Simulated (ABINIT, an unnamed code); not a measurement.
# Excitons of KCdF3 (Pm-3m): kernels and approximations, part 3 of 3

Aim: the absorption spectrum of KCdF3 (Pm-3m) with electron-hole interaction, and what each part of the kernel does.

ABINIT 10.8.3 and the unnamed code; LDA and many-body steps on it, plane waves. Known limits of the many-body steps: not at the basis limit; d shell near the gap, gap tends to lie low; no spin-orbit coupling; coarse k mesh; bindings not settled in the k mesh.

So far. Step 12 (Empty states on the mesh, 4×4×4 mesh, 42 bands): On this mesh the gap is 3.036 eV.

## (13) Denser, shifted k mesh (4×4×4)

This step: Bethe-Salpeter equation on LDA with a scissors shift, plane waves, norm-conserving pseudopotentials.

Input file run.abi:

```
acell 3*1.0 Angstrom
rprim 
  4.382089020000 0.000000000000 0.000000000000
  0.000000000000 4.382089020000 0.000000000000
  0.000000000000 0.000000000000 4.382089020000
ntypat 3
znucl 19 48 9
natom 5
typat 1 2 3 3 3
xred 
  0.000000000000 0.000000000000 0.000000000000
  0.500000000000 0.500000000000 0.500000000000
  0.000000000000 0.500000000000 0.500000000000
  0.500000000000 0.000000000000 0.500000000000
  0.500000000000 0.500000000000 0.000000000000
pp_dirpath "pseudos"
pseudos "K.upf, Cd.upf, F.upf"
ecut 47
ngkpt 4 4 4
nshiftk 1
shiftk 0.11 0.21 0.31
kptopt 3
chksymbreak 0
istwfk *1
occopt 1
irdwfk 1
optdriver 99
bs_calctype 1
mbpt_sciss 3.684 eV
bs_loband 13
nband 28
bs_exchange_term 1
bs_coulomb_term 21
bs_coupling 0
bs_algorithm 2
bs_freq_mesh 0 14 0.1 eV
zcut 0.15 eV
ecuteps 3
ecutwfn 23.5
inclvkb 2
mdf_epsinf 2.4
irdden 1
bs_haydock_niter 300
bs_haydock_tol -0.02 0
indata_prefix "in"
outdata_prefix "out"
tmpdata_prefix "tmp"
```

Command:

```
OMP_NUM_THREADS=1 mpirun -n 4 abinit run.abi > log
```

Numbers of over 12 decimals in the logs are rounded to 6 here.

Output:

```text
.Version 10.8.3 of ABINIT. v10.8.2 released Aug 2026.

 Symmetries : space group Pm -3 m (#221); Bravais cP (primitive cubic)
[... echo of the input left out ...]
== DATASET  1 ==================================================================
-   mpi_nproc: 4, omp_nthreads: 1 (-1 if OMP is not activated)

--- !DatasetInfo
iteration_state: {dtset: 1, }
dimensions: {natom: 5, nkpt: 64, mband: 28, nsppol: 1, nspinor: 1, nspden: 1, mpw: 3102, }
cutoff_energies: {ecut:  23.5, pawecutdg:  -1.0, }
[...]
0.1000   1.6287   0.0004   1.4169   0.0001   1.5445   0.0002
   0.2000   1.6291   0.0008   1.4170   0.0002   1.5448   0.0005
[...]
0.8000   1.6371   0.0033   1.4191   0.0008   1.5497   0.0020
   0.9000   1.6395   0.0037   1.4197   0.0010   1.5511   0.0022

== END DATASET(S) ==============================================================
================================================================================

 -outvars: echo values of variables after computation  --------
           etotal      0.0000000000E+00
            nband          28
             nkpt          64
          spgroup         221
 [... the other variables as echoed above ...]

 Calculation completed.
```

Numbers from this step:

| Quantity | Value |
| --- | --- |
| direct gap of the transition levels | 8.434 eV |
| transitions in the window | 2496 |
| Coulomb term of one mesh cell | 0.9736 eV |

Mean over the three Cartesian directions of q; broadening 0.15 eV; transition window only. Limits: finite bands, cutoff and mesh; d shell near the gap, gap tends to lie low; no spin-orbit coupling; exciton not shown settled in the k mesh. ε₂ against photon energy; read off at these points:

```tsv
photon energy (eV)	BSE	no electron-hole interaction	Kohn-Sham, no shift
0.000	0	0	0
0.250	6.0e-4	2.5e-4	0.001
0.500	0.0012	5.0e-4	0.002
0.750	0.00185	7.5e-4	0.00305
1.000	0.0025	0.0011	0.0042
1.250	0.00318	0.00135	0.00535
1.500	0.0039	0.0016	0.0067
1.750	0.00472	0.00195	0.00815
2.000	0.0056	0.0023	0.0098
2.250	0.0065	0.0026	0.0118
2.500	0.00757	0.00293	0.0141
2.750	0.00875	0.00335	0.0170
3.000	0.0101	0.0037	0.0206
3.250	0.0117	0.0042	0.0254
3.500	0.0135	0.0047	0.0318
3.750	0.0157	0.0052	0.0414
4.000	0.0183	0.0058	0.0565
4.250	0.0215	0.00645	0.0868
4.500	0.0256	0.0072	0.168
4.750	0.0308	0.00805	0.459
5.000	0.0377	0.009	0.485
5.250	0.0472	0.0101	0.830
5.500	0.0606	0.0115	1.04
5.750	0.0813	0.0130	1.42
5.900	0.0990	0.0141	1.69
6.000	0.115	0.0149	1.65
6.250	0.177	0.0172	1.42
6.500	0.309	0.0201	1.59
6.750	0.722	0.0238	1.49
7.000	2.64	0.0289	1.01
7.200	5.05	0.0342	1.00
7.250	4.03	0.0358	1.08
7.500	1.34	0.0463	1.19
7.750	1.76	0.0643	1.07
8.000	1.77	0.101	1.04
8.200	2.08	0.180	0.968
8.250	1.94	0.229	0.933
8.500	1.11	0.509	0.868
8.750	0.755	0.570	0.786
9.000	0.733	0.927	0.875
9.250	0.649	1.10	1.05
9.500	0.535	1.57	0.989
9.600	0.503	1.70	0.968
9.750	0.512	1.55	1.02
10.000	0.519	1.42	1.03
10.250	0.375	1.63	1.02
10.500	0.377	1.37	0.766
10.750	0.566	0.966	0.467
11.000	0.757	1.18	0.300
11.250	0.550	1.16	0.222
11.500	0.563	1.02	0.179
11.750	0.583	1.03	0.145
12.000	0.686	0.888	0.140
12.250	0.674	0.858	0.159
12.500	0.477	0.782	0.188
12.750	0.377	0.932	0.246
13.000	0.326	1.06	0.314
13.250	0.264	0.977	0.343
13.500	0.219	1.06	0.276
13.750	0.182	1.02	0.260
```

## (14) Window without empty bands

Changes to run.abi since step 13:

```diff
@@ -18,6 +18,6 @@
 ecut 47
-ngkpt 4 4 4
+ngkpt 2 2 2
 nshiftk 1
-shiftk 0.11 0.21 0.31
-kptopt 3
+shiftk 0 0 0
+kptopt 1
 chksymbreak 0
@@ -29,17 +29,14 @@
 mbpt_sciss 3.684 eV
-bs_loband 13
-nband 28
+bs_loband 18
+nband 25
 bs_exchange_term 1
-bs_coulomb_term 21
+bs_coulomb_term 11
 bs_coupling 0
-bs_algorithm 2
-bs_freq_mesh 0 14 0.1 eV
+bs_algorithm 1
+bs_freq_mesh 0 11 0.1 eV
 zcut 0.15 eV
-ecuteps 3
+ecuteps 3.6
 ecutwfn 23.5
 inclvkb 2
-mdf_epsinf 2.4
-irdden 1
-bs_haydock_niter 300
-bs_haydock_tol -0.02 0
+irdscr 1
 indata_prefix "in"
```

Output:

```text
.Version 10.8.3 of ABINIT. v10.8.2 released Aug 2026.

 Symmetries : space group Pm -3 m (#221); Bravais cP (primitive cubic)
================================================================================
 Values of the parameters that define the memory need of the present run
     intxc =       0    ionmov =       0      iscf =       7    lmnmax =       6
     lnmax =       6     mgfft =      40  mpssoang =       3    mqgrid =    3001
     natom =       5  nloc_mem =       1    nspden =       1   nspinor =       1
    nsppol =       1      nsym =      48    n1xccc =    2501    ntypat =       3
    occopt =       1   xclevel =       1
-    mband =          25        mffmem =           1         mkmem =           1
       mpw =        3136          nfft =       64000          nkpt =           4
================================================================================
  Rough estimation (10% accuracy) of disk space for files :
================================================================================

--------------------------------------------------------------------------------
------------- Echo of variables that govern the present computation ------------
--------------------------------------------------------------------------------
 -outvars: echo values of preprocessed input variables --------
            acell      1.8897261259E+00  1.8897261259E+00  1.8897261259E+00 Bohr

     bs_algorithm           1
     bs_freq_mesh      0.00000000E+00  4.04242544E-01  3.67493222E-03 Hartree
        bs_loband          18
      chksymbreak           0
             ecut      2.35000000E+01 Hartree
          ecuteps      3.60000000E+00 Hartree
          ecutwfn      2.35000000E+01 Hartree
-          fftalg         312
           irdscr           1
[...]
- 48.00000  20.00000  180309                  znucl, zion, pspdat
12 -1012 2 -1 1336                            pspcod,pspxc,lmax,lloc,mmax
     nproj     2     2     2
  pspatm : epsatm=   23.37058476
         --- l  ekb(1:nproj) -->
[...]
pspatm: atomic psp has been read  and splines computed

- F Generated using ONCVPSP code by D. R. Hamann
-  9.00000   7.00000  201202                  znucl, zion, pspdat
12 -1012 2 -1 824                             pspcod,pspxc,lmax,lloc,mmax
     nproj     2     2     1
  pspatm : epsatm=    4.94580260
         --- l  ekb(1:nproj) -->
             0    6.487052    1.061847
             1   -4.029087   -1.312559
             2   -2.364936
 pspatm: atomic psp has been read  and splines computed

   2.32127006E+03                                ecore*ucvol(ha*bohr**3)
--------------------------------------------------------------------------------

 ==== K-mesh for the wavefunctions ====
 Number of points in the irreducible wedge :     4
 Reduced coordinates and weights :

     1)     0.00000000E+00  0.00000000E+00  0.00000000E+00       0.12500
     2)     5.00000000E-01  0.00000000E+00  0.00000000E+00       0.37500
     3)     5.00000000E-01  5.00000000E-01  0.00000000E+00       0.37500
[...]
Together with 48 symmetry operations and time-reversal symmetry
 yields     8 points in the full Brillouin Zone.

 ==== Q-mesh for the screening function ====
 Number of points in the irreducible wedge :     4
 Reduced coordinates and weights :

[...]
3)     5.00000000E-01  5.00000000E-01  0.00000000E+00       0.37500
     4)     5.00000000E-01  5.00000000E-01  5.00000000E-01       0.12500

 Together with 48 symmetry operations and time-reversal symmetry
 yields     8 points in the full Brillouin Zone.

--- !ERROR
message: |
    BSp%nbnds cannot be smaller than homo
    while BSp%nbnds = 25 and Dtset%nelect =    50.00

--- !ERROR
message: |
    BSp%nbnds cannot be smaller than homo
    while BSp%nbnds = 25 and Dtset%nelect =    50.00

--- from the log ---
BSp%nbnds cannot be smaller than homo
    while BSp%nbnds = 25 and Dtset%nelect =    50.00
```

The run stopped with an error.

The program's words: BSp%nbnds cannot be smaller than homo while BSp%nbnds = 25 and Dtset%nelect =    50.00

The fault put into this input: window without empty bands.

## (15) The runs together

```tsv
run	mesh	transitions	broadening (eV)	direct gap (eV)	lowest state (eV)	binding (eV)	mesh cell's term (eV)	tallest peak (eV)	height
excitons	2×2×2	264	0.15	8.302	6.348	1.954	2.045	6.30	4.22
triplet (no exchange term)	2×2×2	128	0.15	8.302	6.317	1.985	2.045	-	-
beyond Tamm-Dancoff	2×2×2	128	0.15	8.302	6.370	1.932	2.045	6.40	3.91
model screening	2×2×2	264	0.15	8.302	-	-	1.947	6.40	4.32
denser, shifted k mesh (4×4×4)	4×4×4	2496	0.15	8.434	-	-	0.974	7.20	5.05
denser, shifted k mesh (4×4×4)	4×4×4	2496	0.15	8.434	-	-	0.974	7.20	5.05
```

## (16) Outcome

| Quantity | Value |
| --- | --- |
| excitons | lowest state 6.348 eV (not settled in the k mesh) |
| triplet (no exchange term) | lowest state 6.317 eV (not settled in the k mesh) |
| beyond Tamm-Dancoff | lowest state 6.370 eV (not settled in the k mesh) |
| model screening | tallest peak 6.4 eV |
| denser, shifted k mesh (4×4×4) | tallest peak 7.2 eV |
| denser, shifted k mesh (4×4×4) | tallest peak 7.2 eV |

**Reading.** On the 2×2×2 mesh the lowest exciton lies at 6.348 eV, 1.954 eV below the direct gap; one cell of the mesh carries a screened Coulomb term of 2.04 eV, so this binding is not shown settled. The rigid shift leaves the direct gap −0.19 eV from the G0W0 value, so all exciton energies with it are off by about as much; bindings are little touched. Triplet (no exchange term), against «excitons (2×2×2)»: the lowest state moves by −0.031 eV (keys changed: bs_loband, nband, bs_exchange_term and bs_freq_mesh). Triplets are dark. Beyond Tamm-Dancoff, against «excitons (2×2×2)»: the lowest state moves by +0.022 eV (keys changed: bs_loband, nband, bs_coupling and bs_freq_mesh). Model screening, against «excitons (2×2×2)»: the tallest peak goes from 6.30 eV to 6.40 eV (keys changed: bs_coulomb_term, bs_algorithm, irdscr, mdf_epsinf, irdden, bs_haydock_niter and bs_haydock_tol). Denser, shifted k mesh (4×4×4), against «model screening (2×2×2)»: the tallest peak goes from 6.40 eV to 7.20 eV (keys changed: ngkpt, shiftk, kptopt, bs_loband, ecuteps and the band window). Denser, shifted k mesh (4×4×4), against «denser, shifted k mesh (4×4×4)»: the tallest peak stays. For «beyond Tamm-Dancoff» the program prints the energy to 0.01 eV alone, so further digits and smaller shifts mean nothing. A rigid shift treats all transitions alike. In the G0W0 table the openings from the upper filled bands to the empty bands at the same k run from +3.88 to +4.25 eV (median +4.02), where the shift is +3.68 eV, so peaks stand off by such differences. Lines within a few meV of each other can be one level split by numerical noise, or distinct levels. Screening is static and electronic alone, and only transitions inside the band window count. The 2×2×2 mesh is coarse for this cell, which bears on the long-range parts of exchange and screening. A d shell, filled or nearly so, lies near the gap. One-shot GW converges very slowly in bands there, not always from below, and on a semilocal start the gap tends to come out low; starts rich in exact exchange can overshoot instead. The many-body steps are scalar-relativistic: spin-orbit coupling is not in them.

[Paths, hosts, dates, memory and timing lines, banners, echoed tables and standing remarks are left out of the program output.]

[Logs are printed without paths, hosts, clocks, repeated set-up lines and the standing remarks that a program may print on its own settings, such as how far it seeks lower states.]

[Runs of the session that timed out or met a known fault of the program may be left out.]

[Hosts, paths, dates, database ids (printed as entryN), source tags and the programs' standing remarks are cut or masked in the printed files.]

[G0W0 gaps are taken among the corrected bands and points alone; a level outside them can change the order at an edge.]

[Where the unnamed code stands beside ABINIT at settings called matched, ABINIT's density can come from a denser mesh and the files from another edition; pairs whose starting gaps differed by over 0.03 eV were left out, so agreement reads better than it is.]
